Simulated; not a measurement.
# SiC (F-43m): H_i (antibonding, by C), q = −1, part 2 of 2

One charge state (−1) of a hydrogen interstitial in SiC (F-43m), run in a cell of 54 host atoms with 1 H put in.

Plane-wave PAW DFT, r2SCAN; relaxation and single points of a defect supercell at fixed charge in a uniform background.

So far. Step 2 (Geometry, r2SCAN): Among the bonds that opened: Si27–C28 1.94 to 2.89 Å.

**3. Single point on the relaxed structure**

Level of this step: plane-wave PAW DFT, r2SCAN; single point of a charged defect supercell on the structure relaxed with r2SCAN; PAW set soft_1.

This run also reports how far each state near the gap is spread, and the spin density at the nuclei.

qm1_M2.point/input.yaml reads:

```yaml
crystal:
  checkpoint: "../qm1_M2.relax.run"
  host: checkpoint
total_charge: -1
basis:
  ecutwfc: 500
  xc_grid: 2
hamiltonian:
  xc: r2scan
  pseudopotentials: { kind: paw, paw: { folder: soft_1 } }
kpoints:
  mp_grid: { grid: [2, 2, 2], shift: [0.5, 0.5, 0.5] }
magnetization:
  spin_polarized: true
  initial_magnetization: 2
  spin_locking: { lock_magnetization: hard }
scf:
  occupations: { method: fixed }
  max_iter: 60
output:
  forces: true
  eigenvalues: true
  charged_corrections:
    epsilon: 7.06
    static_epsilon: 10.43
    defect_position: [0.465221, 0.465221, 0.271005]
  eigenstates: { localisation: true }
  populations: true
  efg: {}
checkpoint:
  read: "../qm1_M2.relax.run"
  write: "../qm1_M2.point.run"
  compress: false
  write_wavefunctions: false
  write_every: 100000
```

On the command line:

```
dft run input.yaml --threads 4 --pin off --max-ram 7536MiB --backend cpu --events-out ev --progress --plain --runs-dir out
```

Numbers of over 12 decimals in the logs are rounded to 6 here.

The program printed:

```text
[...]
crystal.checkpoint: the structure is that of <dir>, a `relax` run, at its step 18: its result, under r2scan at a charge of -1 e; 55 atoms read, 0 with a starting moment; crystal.structure_sha256 for this input is
[...]
Crystal: 55 atoms, lattice volume = 609.897 Å³
Basis set: ecut = 500 eV, 15473 PW (Γ), exchange–correlation on 144×144×144 points (8 copies of the dense FFT grid, shifted against one another)
Bands: 165, of which v1, the nominal top of the filled ones, is band 109 counted from 1 (108 counted from 0)
Symmetry: 1 space group operations
[...]
k-points: 4 of 8 (time reversal used)
[...]
Stability of the state it starts from, as read at its close in the collinear treatment: not read, because the mixer in use, unlike msr1, does not test its closes by its own steps (another_mixer); its run was given moments
Starting moments: Σ|m| = 2 μB on 55 of 55 sites; this step starts from the density that it was given
[...]
SCF iter   1: F=—  HF=-24065.747888 eV  |F-HF|=—  |Δ(HF+E_count)|=         —  Δρ=3.87e-7 (↑3.87e-7 ↓3.61e-7)  dr2=2.83e-9  dr2_τ=9.82e-12  dr2_m=1.23e-11  M=2.000 μB ∫|m|=2.079 μB  β_m=1.20  ethr=4.11e-12  ⟨swp⟩=3.5  Hψ=3089  notcnv=0
[...]
SCF iter   2: F=-24065.747888 eV  HF=-24065.747888 eV  |F-HF|=6.04e-10  |Δ(HF+E_count)|=  6.55e-10  Δρ=2.93e-7 (↑2.93e-7 ↓2.85e-7)  dr2=1.87e-9  dr2_τ=5.59e-12  dr2_m=9.05e-13  M=2.000 μB ∫|m|=2.079 μB  ethr=1.30e-12  ⟨swp⟩=1.5  Hψ=1437  notcnv=0
SCF 1 converged in 2 iterations: F = -24065.747888 eV  dr2 = 1.87e-9
[...]
this state was not tested for a lower state beside it, because the mixer in use, unlike msr1, does not test its closes by its own steps (another_mixer; see scf.mixing.algorithm and scf.lower_state_search)
SCF converged after 2 iterations
Magnetization: 2.0000 μB (110.0000 up, 108.0000 down)
Absolute magnetization: 2.0836 μB (∫|ρ↑−ρ↓|, with the PAW one-centre terms)
[...]
Per-site moments (μB) at R_I (Å): [(0.00589669, 0.800580), (0.000724802, 0.800580), (0.00801042, 0.797131), [... 52 left out ...]
Free energy (F): -24065.747888 eV
[...]
Internal energy: -24065.747888 eV  (E = F + TS)
E sigma→0 (E₀):  -24065.747888 eV
Fermi energy:    10.736008 (↑ 11.034691, ↓ 8.158744) eV
[...]
--- Forces (eV/Å), atoms counted from 1 ---
  atom   1  Si    -0.00335048    -0.00529453     0.00627477
  atom   2  C      0.00003119     0.00172415    -0.00307886
  [... 23 atoms left out ...]
  atom  26  C     -0.00167322    -0.00249516    -0.00004941
  atom  27  Si    -0.00100151    -0.00185054    -0.00447982
  atom  28  C      0.01695316     0.01816993     0.01121441
  [... 2 atoms left out ...]
  atom  31  Si     0.00069234     0.00011535    -0.00459410
  atom  32  C      0.00382123    -0.00099388     0.00035848
  atom  33  Si    -0.00081817    -0.00430105    -0.00475188
  [... 9 atoms left out ...]
  atom  43  Si     0.00211376     0.00363591    -0.00058939
  atom  44  C     -0.00110287     0.00272789     0.00008563
  atom  45  Si    -0.00243521    -0.00476962    -0.00260951
  [... 9 atoms left out ...]
  atom  55  H     -0.00969181    -0.00982981    -0.00733787
  max |Σ_I F_I| component: 1.05e-2 eV/Å
--- PAW observables at the nuclei: V_zz in 10²¹ V/m², potentials from the cell's mean, atoms counted from 1 ---
  [... 50 lines on atoms farther from the defect left out ...]
  atom  26  C  V_zz =    +0.665546   η = 0.1987   by run symmetry: allowed
            electrostatic potential = -416.791774 V   contact ρ = 865.860039 e/Å³   contact ρ_s (e/Å³): all electrons +0.286551, valence +0.284817
  atom  27  Si V_zz =    +2.970620   η = 0.0038   by run symmetry: allowed
[...]
atom  28  C  V_zz =    +1.496578   η = 0.0027   by run symmetry: allowed
[...]
atom  31  Si V_zz =    +0.320086   η = 0.5892   by run symmetry: allowed
[...]
atom  32  C  V_zz =    +0.087378   η = 0.7202   by run symmetry: allowed
[...]
atom  33  Si V_zz =    +0.707610   η = 0.6838   by run symmetry: allowed
[...]
atom  43  Si V_zz =    +0.345807   η = 0.3503   by run symmetry: allowed
[...]
atom  44  C  V_zz =    +0.074435   η = 0.8179   by run symmetry: allowed
[...]
atom  45  Si V_zz =    +0.707093   η = 0.6966   by run symmetry: allowed
[...]
atom  55  H  V_zz =    +3.481677   η = 0.0000   by run symmetry: allowed
[...]
--- Charged-cell corrections in eV (Makov–Payne, q = -1.000 e, ε = 7.060 of the electrons, 10.430 with the ions) ---
[...]
E_corr1          = +0.347327  (monopole, q²α_M/2εL)
  F Makov-Payne    = n/a  (the rows are of the electrons' constant alone; dft place-levels tells what screens the charge)
[...]
--- Band table (eV; the first three rows and the last of 8) ---
[...]
[... further k-points left out ...]
--- Löwdin populations: 55 sites ---
  site symbol       q [e]    m [muB]
     0     Si      3.0278     0.0312
     1      C      4.9284     0.0058
  [... 23 atoms left out ...]
    25      C      4.9342     0.0276
    26     Si      3.1783     0.4561
    27      C      4.8496     0.0446
  [... 2 atoms left out ...]
    30     Si      3.0175     0.0368
    31      C      4.9273     0.0051
    32     Si      3.0042     0.0303
  [... 9 atoms left out ...]
    42     Si      3.0175     0.0356
    43      C      4.9319     0.0141
    44     Si      3.0042     0.0303
  [... 9 atoms left out ...]
    54      H      0.8721    -0.0029
  spilling = 0.010682 (of n_electrons = 218.000000)
```

The job ended after 25 s (4 threads of Intel Xeon Platinum 8559C (Emerald Rapids), shared host; peak memory 3.1 GiB).

From eigenstates.tsv, first k-point; energies on the run's zero. The participation number counts the atoms that a state is spread over, of 55; bands count from 0.

| spin | band | energy (eV) | occupation | participation | largest share on | share |
| --- | --- | --- | --- | --- | --- | --- |
| down | 102 | 7.441 | 1.00 | 37.4 | C44 | 0.04 |
| down | 103 | 7.501 | 1.00 | 40.4 | C54 | 0.04 |
| down | 104 | 7.643 | 1.00 | 41.0 | C54 | 0.04 |
| down | 105 | 7.644 | 1.00 | 40.9 | C30 | 0.04 |
| down | 106 | 8.158 | 1.00 | 40.1 | C34 | 0.04 |
| down | 107 | 8.159 | 1.00 | 40.1 | C30 | 0.04 |
| down | 108 | 10.658 | 0.00 | 22.8 | Si27 | 0.16 |
| down | 109 | 11.184 | 0.00 | 49.6 | Si1 | 0.03 |
| down | 110 | 11.191 | 0.00 | 49.6 | Si1 | 0.03 |
| down | 111 | 11.562 | 0.00 | 45.5 | Si27 | 0.05 |
| down | 112 | 11.842 | 0.00 | 51.7 | Si51 | 0.03 |
| up | 104 | 7.620 | 1.00 | 41.6 | C54 | 0.04 |
| up | 105 | 7.621 | 1.00 | 41.6 | C54 | 0.04 |
| up | 106 | 8.136 | 1.00 | 40.1 | C42 | 0.03 |
| up | 107 | 8.136 | 1.00 | 40.1 | C50 | 0.03 |
| up | 108 | 9.571 | 1.00 | 11.8 | Si27 | 0.25 |
| up | 109 | 11.035 | 1.00 | 49.7 | Si1 | 0.03 |
| up | 110 | 11.075 | 0.00 | 49.6 | Si1 | 0.03 |
| up | 111 | 11.305 | 0.00 | 47.1 | Si35 | 0.04 |
| up | 112 | 11.714 | 0.00 | 51.4 | Si51 | 0.03 |
| up | 113 | 11.746 | 0.00 | 52.1 | Si29 | 0.03 |
| up | 114 | 11.750 | 0.00 | 40.0 | Si27 | 0.06 |

Under r2SCAN at the first k-point of a 2×2×2 shifted mesh, the highest filled state is spin up, spread over 50 of 55 atoms, and the lowest empty one, 0.38 eV below it, is spin down, spread over 23 of 55 atoms.

Valence electrons by atom (Löwdin), nearest atoms first, with the excess over far atoms of the same element, which can also hold differences between inequivalent host sites (the log counts sites from 0):

| atom | distance from the centre (Å) | electrons | excess |
| --- | --- | --- | --- |
| H55 | 1.13 | 0.872 | - |
| C28 | 1.25 | 4.850 | -0.080 |
| Si45 | 1.96 | 3.004 | -0.021 |
| Si33 | 1.96 | 3.004 | -0.021 |
| C44 | 2.35 | 4.932 | 0.002 |
| C32 | 2.35 | 4.927 | -0.002 |
| C26 | 2.38 | 4.934 | 0.004 |
| Si27 | 2.44 | 3.178 | 0.154 |

The largest moments in the atoms' spheres: Si27 0.08, C26 0.02, C10 0.02, C22 0.02, C4 0.01, C20 0.01 μB.

Contact couplings A = (2/3) μ0 ge μB gN μN ρs / (2S h), for each element's most abundant magnetic isotope:

| atom | isotope | distance from the centre (Å) | contact spin density (e/Å³) | A (MHz) |
| --- | --- | --- | --- | --- |
| Si27 | 29Si | 2.44 | 1.56 | -103.0 |
| C28 | 13C | 1.25 | 0.298 | 24.8 |
| C26 | 13C | 2.38 | 0.287 | 23.9 |
| C10 | 13C | 3.40 | 0.279 | 23.2 |
| C22 | 13C | 3.40 | 0.278 | 23.1 |
| C4 | 13C | 5.61 | 0.261 | 21.7 |
| C20 | 13C | 5.07 | 0.250 | 20.8 |
| C8 | 13C | 5.06 | 0.247 | 20.6 |
| C30 | 13C | 4.18 | 0.222 | 18.5 |
| C44 | 13C | 2.35 | 0.222 | 18.5 |

From the caveats of place-levels on the r2SCAN run of this state at a 2×2×2 shifted mesh, each cut to its opening words:

- charge −1 (2 μB): it parts from the run at its places by a charge that spreads by about 2.8 Å along one vector (1.3 Å or more is wide), by its potential at epsilon 7.06, taken [...]
- charge −1 (2 μB): a band-filling correction moves a carrier to the host's band edge, which changes its energy by -0.939 eV
- charge −1 (2 μB): its displacements don't fall off away from the defect: farther atoms stand 0.016 Å off the host's places
- charge −1 (2 μB): its moments are held at its close (magnetization.spin_locking), by a field of 0.188 eV a Bohr magneton, and its energy and levels are of the state that this [...]
- charge −1 (2 μB): flagged: stability check not made

**4. Results**

```
charge                                                                 : −1
total moment                                                           : 2.00 μB, locked in the input
energy gained in the first finished relaxation of this state as set up : 2.64 eV, from the start as set up
largest displacement from the places given at the start                : 1.13 Å
neighbours of H55                                                      : C 1.10, Si 1.79, Si 2.40, Si 2.40, Si 2.40, C 2.61, C 2.61, C 2.62 Å
highest filled state at the first k-point                              : spin up, spread over 50 of 55 atoms
lowest empty state at the first k-point                                : 0.38 eV below it, spin down, spread over 23 of 55 atoms
```

In words: At charge −1 the cell relaxes by 2.64 eV from its start (a figure that depends in part on that start) in its first finished relaxation; after the last one (r2SCAN) atoms stand up to 1.13 Å from the places given at the start; at the first k-point the highest filled state is spread over 50 of 55 atoms and the lowest empty one lies 0.38 eV below it. place-levels (r2SCAN) holds charge −1 at 2 μB (lowest) and 0 μB (0.15 eV over the lowest), and puts (0/−1) at 1.82 eV (with band filling) above the valence top, with a gap of 1.76 eV. The energy fell by 2.645 eV from the randomly displaced start; against the sites as typed, H55 ends farthest off, by 1.13 Å, once the mean shift is taken out. H55 ends 1.13 Å from where it was put, so the defect's name tells the start alone. Against a neutral run at the same places, place-levels reads the difference in charge as wide (2.79 Å where it is widest against the cell, wide from 1.35 Å); the carrier so read can be that of either run. Under r2SCAN at a 2×2×2 shifted mesh, the place-levels run that reads this state adds a band-filling term of -0.94 eV, which it does where it finds carriers beyond a band edge of the host. Under r2SCAN the spin or a carrier reads as spread out; as far as it is, those hyperfine couplings shrink as the cell grows and aren't those of a centre alone. What this leaves open: r2SCAN makes the gap too small and tends to spread out bound carriers.

[Logs are printed without paths, hosts, clocks, repeated set-up lines and the standing remarks that a program may print on its own settings, such as how far it seeks lower states.]

[Hosts, paths, dates, database ids (printed as entryN), source tags and the programs' standing remarks are cut or masked in the printed files.]

[A defect's name tells the site on which it was built; relaxed atoms can leave that site.]

[For some hosts the program warned that the k-mesh of the response run may be too coarse for force constants and the static dielectric constant; such warnings are not shown here.]
